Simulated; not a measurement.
**How many bands does the GW gap of Ta3N5 (Cmcm) need?**

Wanted: a G0W0 gap for Ta3N5 (Cmcm) that is converged in bands and cutoff, or an estimate of the limit.

Main program and level: unnamed code; G0W0 on r2SCAN, plane waves, PAW.

## (1) The structure

Symmetry: Cmcm, No. 63, orthorhombic system. The conventional cell has a = 3.886 Å, b = 10.212 Å, c = 10.262 Å, α = 90.00°, β = 90.00°, γ = 90.00°. Ta has 6 N at 2.04 to 2.14 Å nearest. Nearest to Ta lie 6 N at 1.96 to 2.24 Å. Nearest to N lie 4 Ta at 2.06 to 2.22 Å. Nearest to N lie 3 Ta at 1.96 to 2.04 Å. Nearest to N lie 4 Ta at 2.03 to 2.24 Å. Farther neighbours and most contacts between anions are not listed.

As a file:

```xyz
16
Lattice="1.9431 -5.1059 0.0000 1.9431 5.1059 0.0000 0.0000 0.0000 10.2624" Properties=species:S:1:pos:R:3 pbc="T T T"
Ta    1.9431   -3.0932    2.5656
Ta    1.9431    3.0932    7.6968
Ta    1.9431   -3.7319    5.7373
Ta    1.9431    3.7319    0.6061
Ta    1.9431    3.7319    4.5251
Ta    1.9431   -3.7319    9.6563
N     1.9431    2.6879    2.5656
N     1.9431   -2.6879    7.6968
N     1.9431   -4.6258    1.2263
N     1.9431    4.6258    6.3575
N     1.9431    4.6258    9.0361
N     1.9431   -4.6258    3.9049
N     1.9431   -1.9543    0.7572
N     1.9431    1.9543    5.8884
N     1.9431    1.9543    9.5052
N     1.9431   -1.9543    4.3740
```

The cell and positions come from the Crystallography Open Database and are kept as given unless a step says otherwise. Spin-orbit coupling is left out unless a step names it. The default PAW set here is soft_2. Its files were made with PBE.

## (2) 168 empty bands, screening to 51 eV

G0W0 replaces the xc potential by the self-energy, built once from these orbitals. Only a window of levels is corrected, while the sums run over the empty bands that the input names.

File input.yaml:

```yaml
crystal:
  lattice:
    - [1.9431, -5.1059, 0.0]
    - [1.9431, 5.1059, 0.0]
    - [0.0, 0.0, 10.2624]
  atoms:
    - { symbol: Ta, position: [0.8029, 0.1971, 0.25] }
    - { symbol: Ta, position: [0.1971, 0.8029, 0.75] }
    - { symbol: Ta, position: [0.86545, 0.13455, 0.55906] }
    - { symbol: Ta, position: [0.13455, 0.86545, 0.05906] }
    - { symbol: Ta, position: [0.13455, 0.86545, 0.44094] }
    - { symbol: Ta, position: [0.86545, 0.13455, 0.94094] }
    - { symbol: "N", position: [0.23678, 0.76322, 0.25] }
    - { symbol: "N", position: [0.76322, 0.23678, 0.75] }
    - { symbol: "N", position: [0.95299, 0.04701, 0.11949] }
    - { symbol: "N", position: [0.04701, 0.95299, 0.61949] }
    - { symbol: "N", position: [0.04701, 0.95299, 0.88051] }
    - { symbol: "N", position: [0.95299, 0.04701, 0.38051] }
    - { symbol: "N", position: [0.69138, 0.30862, 0.07378] }
    - { symbol: "N", position: [0.30862, 0.69138, 0.57378] }
    - { symbol: "N", position: [0.30862, 0.69138, 0.92622] }
    - { symbol: "N", position: [0.69138, 0.30862, 0.42622] }
kpoints:
  mp_grid: { grid: [4, 4, 2] }
hamiltonian:
  xc: r2scan
scf:
  occupations: { method: fixed }
gw:
  n_empty_bands: 168
  ecut_chi: 51
  qp_bands: [v4, c4]
  qp_kpoints: band_edges
  screening: { model: contour_deformation }
```

Run with:

```sh
$ dft run input.yaml --threads 3 --pin off --max-ram 92160MiB --backend cuda --events-out ev --progress --plain --runs-dir out --devices 1 --max-vram 13GiB
```

Numbers of over 12 decimals in the logs are rounded to 6 here.

Log:

```text
GPUs: using 1 of 1 available (devices: 1).
Engine: dft, x86_64-unknown-linux-gnu
Pseudopotentials: kind: paw
Pseudopotential: Ta, paw, valence charge 13, recommended cutoff 500 eV (meta_gga), Ta.paw
Pseudopotential: N, paw, valence charge 5, recommended cutoff 500 eV (meta_gga), N.paw
Functional definition: r2SCAN
  parameter k0 = 0.174
  parameter k1 = 0.065
  parameter a1 = 4.9479
  exchange = r2scan_x(k0 = k0, k1 = k1, a1 = a1)
  correlation = r2scan_c
device memory: the entry about to start is reckoned to put 4.1 GiB on a device that reports 54.2 GiB free (of which the cap on the GPU budget leaves the run 13.0 GiB)
GPU FFT provider: cuFFT
GPU libraries: cuBLAS 13.8.2, cuFFT 12.4.0, cuSOLVER 12.3.4
Crystal: 16 atoms, lattice volume = 203.632 Å³
Basis set: ecut = 500 eV, 5109 PW (Γ), exchange–correlation on 160×160×300 points (64 copies of the dense FFT grid, shifted against one another)
Bands: 80, of which v1, the nominal top of the filled ones, is band 64 counted from 1 (63 counted from 0)
Symmetry: 8 space group operations
Space group: Cmcm (ITA 63), of the structure as read, at distance tolerance 5.9e-5 Å
k-points: 14 of 32
Non-local potential: Ta, projectors of the file, l = 0: 3, l = 1: 2, l = 2: 2, l = 3: 1
Non-local potential: N, projectors of the file, l = 0: 2, l = 1: 2, l = 2: 1
PAW form: soft (Blöchl's): semilocal exchange-correlation on the pseudo side does not see the compensation charge
PAW frozen core: Ta, regenerated for the run's functional (the file was generated under x = pbe(κ = 0.804, μ = 0.219515), c = pbe(β = 0.066725))
PAW frozen core: N, regenerated for the run's functional (the file was generated under x = pbe(κ = 0.804, μ = 0.219515), c = pbe(β = 0.066725))
PAW one-centre angular grid: Ta, 590 points (default); XC on 160 Gauss nodes
PAW one-centre angular grid: N, 302 points (default); XC on 160 Gauss nodes
Initial density: superposition of atomic densities (neutral atoms: chi_scale 0, normalization atom), corrected by the library's trained network
Initial wavefunctions: pseudopotential atomic-orbital guess
GPU buffer pool allocated for 120000 grid points (all kernels)
GPU transforms: local potential and band sums: pruned to the plane-wave sphere, on 40×40×75
Functional: x = r2scan, c = r2scan; τ floored in thin density (d = 2e-4 eV/Å³)
SCF iter   1: F=—  HF=-63534.127564 eV  |F-HF|=—  |Δ(HF+E_count)|=         —  Δρ=1.31e-2  dr2=3.84e-1  dr2_τ=1.48e0  ethr=1.77e-3  ⟨swp⟩=5.0  Hψ=3961  notcnv=0  defer=183
preconditioner: auto → Resta (q_TF=auto, 2.525 Å⁻¹)  ε∞=6.3  [insulator: Δε(μ)=1.717 eV  Ē_g=10.089 eV  n_scr=56 (ndim 8)  ℏωp=23.3 eV  f_vac=0.062  ε∞_Penn≈6.3]
SCF iter   2: F=—  HF=-63534.347554 eV  |F-HF|=—  |Δ(HF+E_count)|=   2.20e-1  Δρ=6.86e-3  dr2=4.88e-2  dr2_τ=1.41e-2  ethr=3.00e-4  ⟨swp⟩=2.1  Hψ=1874  notcnv=0  defer=196
SCF iter   3: F=—  HF=-63534.351691 eV  |F-HF|=—  |Δ(HF+E_count)|=   4.14e-3  Δρ=2.63e-3  dr2=8.53e-3  dr2_τ=1.01e-3  ethr=3.81e-5  ⟨swp⟩=2.9  Hψ=1706  notcnv=0  defer=196
SCF iter   4: F=—  HF=-63534.352723 eV  |F-HF|=—  |Δ(HF+E_count)|=   1.03e-3  Δρ=5.35e-4  dr2=5.30e-4  dr2_τ=1.31e-4  ethr=6.66e-6  ⟨swp⟩=2.1  Hψ=1477  notcnv=0  defer=196
SCF iter   5: F=—  HF=-63534.352746 eV  |F-HF|=—  |Δ(HF+E_count)|=   2.29e-5  Δρ=1.84e-4  dr2=9.45e-5  dr2_τ=7.06e-6  ethr=4.14e-7  ⟨swp⟩=2.0  Hψ=1547  notcnv=0  defer=186
SCF iter   6: F=—  HF=-63534.352773 eV  |F-HF|=—  |Δ(HF+E_count)|=   2.68e-5  Δρ=5.78e-5  dr2=1.03e-5  dr2_τ=7.49e-7  ethr=7.39e-8  ⟨swp⟩=2.0  Hψ=1415  notcnv=0  defer=135
SCF iter   7: F=—  HF=-63534.352775 eV  |F-HF|=—  |Δ(HF+E_count)|=   2.80e-6  Δρ=1.57e-5  dr2=7.82e-7  dr2_τ=7.38e-8  ethr=8.06e-9  ⟨swp⟩=2.0  Hψ=1441  notcnv=0  defer=135
SCF iter   8: F=-63534.352776 eV  HF=-63534.352776 eV  |F-HF|=1.33e-8  |Δ(HF+E_count)|=   3.01e-7  Δρ=5.54e-6  dr2=9.49e-8  dr2_τ=1.44e-8  ethr=7.81e-11  ⟨swp⟩=12.4  Hψ=4482  notcnv=0
SCF 1 converged in 8 iterations: F = -63534.352776 eV  dr2 = 9.49e-8
  greatest PAW one-centre occupation: 0.998 electrons in one spin orbital (limit 2), on the Ta atom at site 5 (counted from 0), in its partial waves of l = 0
device memory: the entry about to start is reckoned to put 4.7 GiB (of the 4.8 GiB reckoned in all, the device holds 0.1 GiB already) on a device that reports 54.6 GiB free (of which the cap on the GPU budget leaves the run 12.9 GiB)
NSCF: frozen V_eff on 14 k-points
the band table was solved once the SCF had ended and its energy, with any forces and stress, was formed, with the checks that follow a solve (4500 applications of the Hamiltonian). They found nothing against the state; the energy, forces and stress were not computed again (output.eigenvalues in the input reference)
device memory: the entry about to start is reckoned to put 3.1 GiB on a device that reports 54.8 GiB free (of which the cap on the GPU budget leaves the run 13.0 GiB)
NSCF: frozen V_eff on 14 k-points
G₀W₀ screening: q 1/14
[... further progress lines ...]
device memory: the entry about to start is reckoned to put 0.8 GiB on a device that reports 46.0 GiB free (of which the cap on the GPU budget leaves the run 13.0 GiB)
NSCF: frozen V_eff on 1 k-points
device memory: the entry about to start is reckoned to put 0.8 GiB on a device that reports 46.0 GiB free (of which the cap on the GPU budget leaves the run 13.0 GiB)
NSCF: frozen V_eff on 1 k-points
SCF converged after 8 iterations
Free energy (F): -63534.352776 eV
Harris-Foulkes:  -63534.352776 eV  (|F-HF|=1.33e-8)
Internal energy: -63534.352776 eV  (E = F + TS)
E sigma→0 (E₀):  -63534.352776 eV
Fermi energy:    11.714369 eV
--- Per-component energies (eV) ---
  E_band       = -1108.217702
  E_kinetic    = 3507.303018
  E_local      = -7469.028836  (includes V_loc(G=0)·N_el)
  E_nonlocal   = 538.439827
  E_hartree    = 2647.983518
  E_xc         = -1824.678161
  E_vxc        = -2177.151734  (∫ρ·V_xc dr)
  E_paw        = -51826.100912  (= ΣΔE_a)
  E_vpaw       = -918.333114  (= ΣTr[D̂ρ^β])
  E_aug_tail   = 0.000634  (compensation charges beyond the density's cutoff)
  E_vtau       = 114.574714  (kinetic-family band-sum trace: ∫τ·v_τ [+ j·A + Jᵃ·Aᵃ] dr)
  E_ewald      = -9103.438537
  E_core_change = -4.833327  (= ΣΔE_core)
  E_smearing   = -0.000000  (= −TS)
  E_closure    = 0.000000  (closes the sum)
  Σ components = -63534.352776   (vs F -63534.352776, Δ=0.00e0)
--- Band table (eV; the first three rows and the last of 14) ---
  k-point 0: bands = [... 60 lower, 10.8812, 11.1816, 11.4232, 11.7144, 13.5369, 13.8303, 14.2188, 14.5584, ... 12 higher]
  k-point 1: bands = [... 60 lower, 10.9728, 10.9728, 11.1652, 11.1652, 13.7059, 13.7059, 14.5992, 14.5992, ... 12 higher]
  k-point 2: bands = [... 60 lower, 10.7957, 10.9633, 11.1036, 11.6243, 14.0437, 14.6461, 14.7940, 14.9784, ... 12 higher]
  k-point 13: bands = [... 60 lower, 10.5070, 10.5070, 11.1057, 11.1057, 13.6557, 13.6557, 14.7747, 14.7747, ... 12 higher]
--- G₀W₀: contour deformation, 6 samples at zero and on the imaginary axis and 1 off it, 32 q-points, 168 empty bands' worth ---
  eigenvalues of the whole cell's RPA ε∞ on this k-mesh (on a slab, of 1 + 4πα/V) = 9.1167, 9.1924, 10.5656; static W/v taken at q = 0 is 0.102431
  gw.qp_kpoints: band_edges: 13 of 14 stored k-points solved, in 1 pass; an edge of the gap read off the rows below is read off those points alone
    valence top: of the k-points left out ik 7 came nearest to being solved in a further pass, in band 64 (counted from 1, as in the quasiparticle table): it holds the edge there only if its correction is more favourable than any solved in that band by at least 0.860 eV; those differ by 0.140 eV
    conduction bottom: of the k-points left out ik 7 came nearest to being solved in a further pass, in band 66 (counted from 1, as in the quasiparticle table): it holds the edge there only if its correction is more favourable than any solved in that band by at least 1.071 eV; those differ by 0.145 eV
    ik  band        ε_KS         Σx   Σc(E_QP)       V_xc       Z   E_QP_lin       E_QP  E_QP is
     0    61     10.8812   -21.2752     3.4298   -18.3941  0.7662    11.4260    11.4299  root
     0    62     11.1816   -21.6952     3.4852   -18.8222  0.7670    11.7887    11.7936  root
     0    63     11.4232   -22.5613     3.5838   -19.6687  0.7736    12.1087    12.1143  root
     0    64     11.7144   -21.5026     3.1442   -19.0567  0.7734    12.4073    12.4126  root
     0    65     13.5369   -13.2872    -4.2153   -18.3830  0.7925    14.4293    14.4173  root
     0    66     13.8303   -13.7054    -4.0853   -18.7172  0.7897    14.7705    14.7568  root
     0    67     14.2188   -13.5237    -4.1530   -18.6035  0.7893    15.1599    15.1456  root
     0    68     14.5584   -13.2366    -4.6840   -18.8393  0.7815    15.4932    15.4770  root
     1    61     10.9728   -21.6480     3.5080   -18.7298  0.7660    11.5579    11.5627  root
     1    62     10.9728   -21.6480     3.5080   -18.7298  0.7660    11.5579    11.5627  root
     1    63     11.1652   -21.9389     3.5048   -19.0471  0.7716    11.7735    11.7781  root
     1    64     11.1652   -21.9389     3.5048   -19.0471  0.7716    11.7735    11.7781  root
     1    65     13.7059   -13.6393    -4.0863   -18.6401  0.7906    14.6335    14.6204  root
     1    66     13.7059   -13.6393    -4.0863   -18.6401  0.7906    14.6335    14.6204  root
     1    67     14.5992   -13.4374    -4.2253   -18.6080  0.7866    15.5605    15.5444  root
     1    68     14.5992   -13.4374    -4.2253   -18.6080  0.7866    15.5605    15.5444  root
     2    61     10.7957   -21.3259     3.4737   -18.4003  0.7649    11.3397    11.3438  root
     2    62     10.9633   -20.7896     3.1134   -18.2348  0.7677    11.5179    11.5219  root
     2    63     11.1036   -21.3813     3.3978   -18.5783  0.7677    11.6938    11.6984  root
     2    64     11.6243   -21.5710     3.2778   -18.9422  0.7714    12.2685    12.2734  root
     2    65     14.0437   -13.4609    -4.0868   -18.4608  0.7918    14.9698    14.9567  root
     2    66     14.6461   -13.6279    -4.1833   -18.7945  0.7828    15.6470    15.6293  root
     2    67     14.7940   -12.8460    -4.2842   -18.0188  0.7882    15.6968    15.6827  root
     2    68     14.9784   -13.9282    -4.3471   -19.2908  0.7797    16.0143    15.9938  root
[...]
13    61     10.5070   -21.4218     3.6175   -18.2957  0.7626    10.9947    10.9983  root
    13    62     10.5070   -21.4218     3.6175   -18.2957  0.7626    10.9947    10.9983  root
    13    63     11.1057   -21.6018     3.4586   -18.7528  0.7676    11.7105    11.7153  root
    13    64     11.1057   -21.6018     3.4586   -18.7528  0.7676    11.7105    11.7153  root
    13    65     13.6557   -13.4783    -4.0723   -18.4430  0.7904    14.5605    14.5480  root
    13    66     13.6557   -13.4783    -4.0723   -18.4430  0.7904    14.5605    14.5480  root
    13    67     14.7747   -13.2426    -4.0368   -18.2378  0.7869    15.7490    15.7331  root
    13    68     14.7747   -13.2426    -4.0368   -18.2378  0.7869    15.7490    15.7331  root
```

The job ended after 39 s (1 × NVIDIA H100 80GB HBM3 (shared by 6 runs) with 3 threads of AMD EPYC 7R13 (Zen 3), shared host; peak memory 1.8 GiB).

This step gave:

```yaml
bands_summed: 232
rpa_eps_infinity_on_this_mesh_eigenvalues: 9.117, 9.192, 10.57
plane_waves_in_the_screening_matrix: 165
q_points_in_the_mesh: 32
g0w0_gap_on_the_mesh: 1.729 eV
k_of_the_valence_top: 0, 0, 0
k_of_the_conduction_bottom: -0.5, -0.5, 0
starting_gap_on_the_mesh: 1.593 eV
z_at_the_valence_top: 0.7734
z_at_the_conduction_bottom: 0.7951
least_direct_g0w0_gap_on_the_computed_points: 1.977 eV
```

The gap on the mesh goes from 1.59 eV to 1.73 eV, a correction of +0.14 eV. Between the two edge states, bare exchange in place of the xc potential would open the gap by 7.48 eV, and correlation takes back 7.34 eV.

## (3) 476 empty bands, screening to 102 eV

Another rung: the empty bands reach about as high as the screening cutoff, so the two stay in balance.

Edit input.yaml of step 2 so:

```diff
@@ -29,4 +29,4 @@
 gw:
-  n_empty_bands: 168
-  ecut_chi: 51
+  n_empty_bands: 476
+  ecut_chi: 102
   qp_bands: [v4, c4]
```

Log:

```text
GPUs: using 1 of 1 available (devices: 1).
[...]
GPU FFT provider: cuFFT
GPU libraries: cuBLAS 13.8.2, cuFFT 12.4.0, cuSOLVER 12.3.4
Crystal: 16 atoms, lattice volume = 203.632 Å³
Basis set: ecut = 500 eV, 5109 PW (Γ), exchange–correlation on 160×160×300 points (64 copies of the dense FFT grid, shifted against one another)
Bands: 80, of which v1, the nominal top of the filled ones, is band 64 counted from 1 (63 counted from 0)
Symmetry: 8 space group operations
[...]
k-points: 14 of 32
[...]
GPU buffer pool allocated for 120000 grid points (all kernels)
[...]
SCF iter   1: F=—  HF=-63534.127564 eV  |F-HF|=—  |Δ(HF+E_count)|=         —  Δρ=1.31e-2  dr2=3.84e-1  dr2_τ=1.48e0  ethr=1.77e-3  ⟨swp⟩=5.0  Hψ=3961  notcnv=0  defer=183
[...]
SCF iter   8: F=-63534.352776 eV  HF=-63534.352776 eV  |F-HF|=1.33e-8  |Δ(HF+E_count)|=   3.01e-7  Δρ=5.54e-6  dr2=9.49e-8  dr2_τ=1.44e-8  ethr=7.81e-11  ⟨swp⟩=12.4  Hψ=4482  notcnv=0
SCF 1 converged in 8 iterations: F = -63534.352776 eV  dr2 = 9.49e-8
[...]
NSCF: frozen V_eff on 14 k-points
[...]
G₀W₀ screening: q 1/14
[... further progress lines ...]
[...]
SCF converged after 8 iterations
Free energy (F): -63534.352776 eV
[...]
Internal energy: -63534.352776 eV  (E = F + TS)
E sigma→0 (E₀):  -63534.352776 eV
Fermi energy:    11.714369 eV
[...]
--- Band table (eV; the first three rows and the last of 14) ---
  k-point 0: bands = [... 60 lower, 10.8812, 11.1816, 11.4232, 11.7144, 13.5369, 13.8303, 14.2188, 14.5584, ... 12 higher]
  k-point 1: bands = [... 60 lower, 10.9728, 10.9728, 11.1652, 11.1652, 13.7059, 13.7059, 14.5992, 14.5992, ... 12 higher]
  k-point 2: bands = [... 60 lower, 10.7957, 10.9633, 11.1036, 11.6243, 14.0437, 14.6461, 14.7940, 14.9784, ... 12 higher]
  k-point 13: bands = [... 60 lower, 10.5070, 10.5070, 11.1057, 11.1057, 13.6557, 13.6557, 14.7747, 14.7747, ... 12 higher]
[...]
0    61     10.8812   -21.2752     2.9977   -18.3941  0.7582    10.9977    10.9979  root
     0    62     11.1816   -21.6952     3.0466   -18.8222  0.7586    11.3546    11.3550  root
     0    63     11.4232   -22.5613     3.1044   -19.6687  0.7654    11.6344    11.6350  root
     0    64     11.7144   -21.5026     2.6668   -19.0567  0.7647    11.9346    11.9352  root
     0    65     13.5369   -13.2872    -4.6186   -18.3830  0.7866    14.0173    14.0141  root
     0    66     13.8303   -13.7054    -4.4976   -18.7172  0.7835    14.3484    14.3446  root
     0    67     14.2188   -13.5237    -4.5581   -18.6035  0.7833    14.7447    14.7406  root
     0    68     14.5584   -13.2366    -5.0858   -18.8393  0.7753    15.0800    15.0752  root
[...]
13    65     13.6557   -13.4783    -4.4779   -18.4430  0.7843    14.1458    14.1424  root
    13    66     13.6557   -13.4783    -4.4779   -18.4430  0.7843    14.1458    14.1424  root
    13    67     14.7747   -13.2426    -4.4328   -18.2378  0.7803    15.3420    15.3371  root
    13    68     14.7747   -13.2426    -4.4328   -18.2378  0.7803    15.3420    15.3371  root
```

Elapsed: 79 s, on 1 × NVIDIA H100 80GB HBM3 (shared by 6 runs) with 3 threads; peak memory 2.7 GiB; 2 min of CPU time.

This step gave:

| Item | Value |
| --- | --- |
| bands summed | 540 |
| RPA ε∞ on this mesh (eigenvalues) | 8.987, 9.066, 10.49 |
| plane waves in the screening matrix | 475 |
| q-points in the mesh | 32 |
| G0W0 gap on the mesh | 1.814 eV |
| k of the valence top | 0, 0, 0 |
| k of the conduction bottom | -0.5, -0.5, 0 |
| starting gap on the mesh | 1.593 eV |
| Z at the valence top | 0.7647 |
| Z at the conduction bottom | 0.7895 |
| least direct G0W0 gap on the computed points | 2.051 eV |

Against the run with 4×4×2 mesh, 168 empty bands, screening to 51 eV, the gap moves by +0.09 eV.

## (4) 1024 empty bands, screening to 170 eV

Edit input.yaml of step 3 so:

```diff
@@ -29,4 +29,4 @@
 gw:
-  n_empty_bands: 476
-  ecut_chi: 102
+  n_empty_bands: 1024
+  ecut_chi: 170.0
   qp_bands: [v4, c4]
```

Log:

```text
GPUs: using 1 of 1 available (devices: 1).
[...]
GPU FFT provider: cuFFT
GPU libraries: cuBLAS 13.8.2, cuFFT 12.4.0, cuSOLVER 12.3.4
Crystal: 16 atoms, lattice volume = 203.632 Å³
Basis set: ecut = 500 eV, 5109 PW (Γ), exchange–correlation on 160×160×300 points (64 copies of the dense FFT grid, shifted against one another)
Bands: 80, of which v1, the nominal top of the filled ones, is band 64 counted from 1 (63 counted from 0)
[...]
0    68     14.5584   -13.2366    -5.2637   -18.8393  0.7727    14.8993    14.8973  root
[...]
13    65     13.6557   -13.4783    -4.6617   -18.4430  0.7819    13.9599    13.9587  root
    13    66     13.6557   -13.4783    -4.6617   -18.4430  0.7819    13.9599    13.9587  root
    13    67     14.7747   -13.2426    -4.6415   -18.2378  0.7774    15.1302    15.1284  root
    13    68     14.7747   -13.2426    -4.6415   -18.2378  0.7774    15.1302    15.1284  root
[key lines of the parts left out:]
SCF converged after 8 iterations
Free energy (F): -63534.352776 eV
Fermi energy:    11.714369 eV
```

Wall time 4.3 min (1 × NVIDIA H100 80GB HBM3 (shared by 6 runs) with 3 threads); peak memory 5.1 GiB.

This step gave:

```yaml
bands_summed: 1088
rpa_eps_infinity_on_this_mesh_eigenvalues: 8.950, 9.032, 10.41
plane_waves_in_the_screening_matrix: 1023
g0w0_gap_on_the_mesh: 1.949 eV
k_of_the_valence_top: 0, 0, 0
k_of_the_conduction_bottom: -0.5, -0.5, 0
starting_gap_on_the_mesh: 1.593 eV
least_direct_g0w0_gap_on_the_computed_points: 2.174 eV
```

Against the run with 4×4×2 mesh, 476 empty bands, screening to 102 eV, the gap moves by +0.13 eV.

(Continued in part 2 of 2.)

[Paths, hosts, dates, memory and timing lines, banners, echoed tables and standing remarks are left out of the program output.]

[Logs are printed without paths, hosts, clocks, repeated set-up lines and the standing remarks that a program may print on its own settings, such as how far it seeks lower states.]

[Runs of the session that timed out or met a known fault of the program may be left out.]

[Cells called generated may have been cut or substituted from an entry of the Crystallography Open Database or the Materials Project.]

[Hosts, paths, dates, database ids (printed as entryN), source tags and the programs' standing remarks are cut or masked in the printed files.]
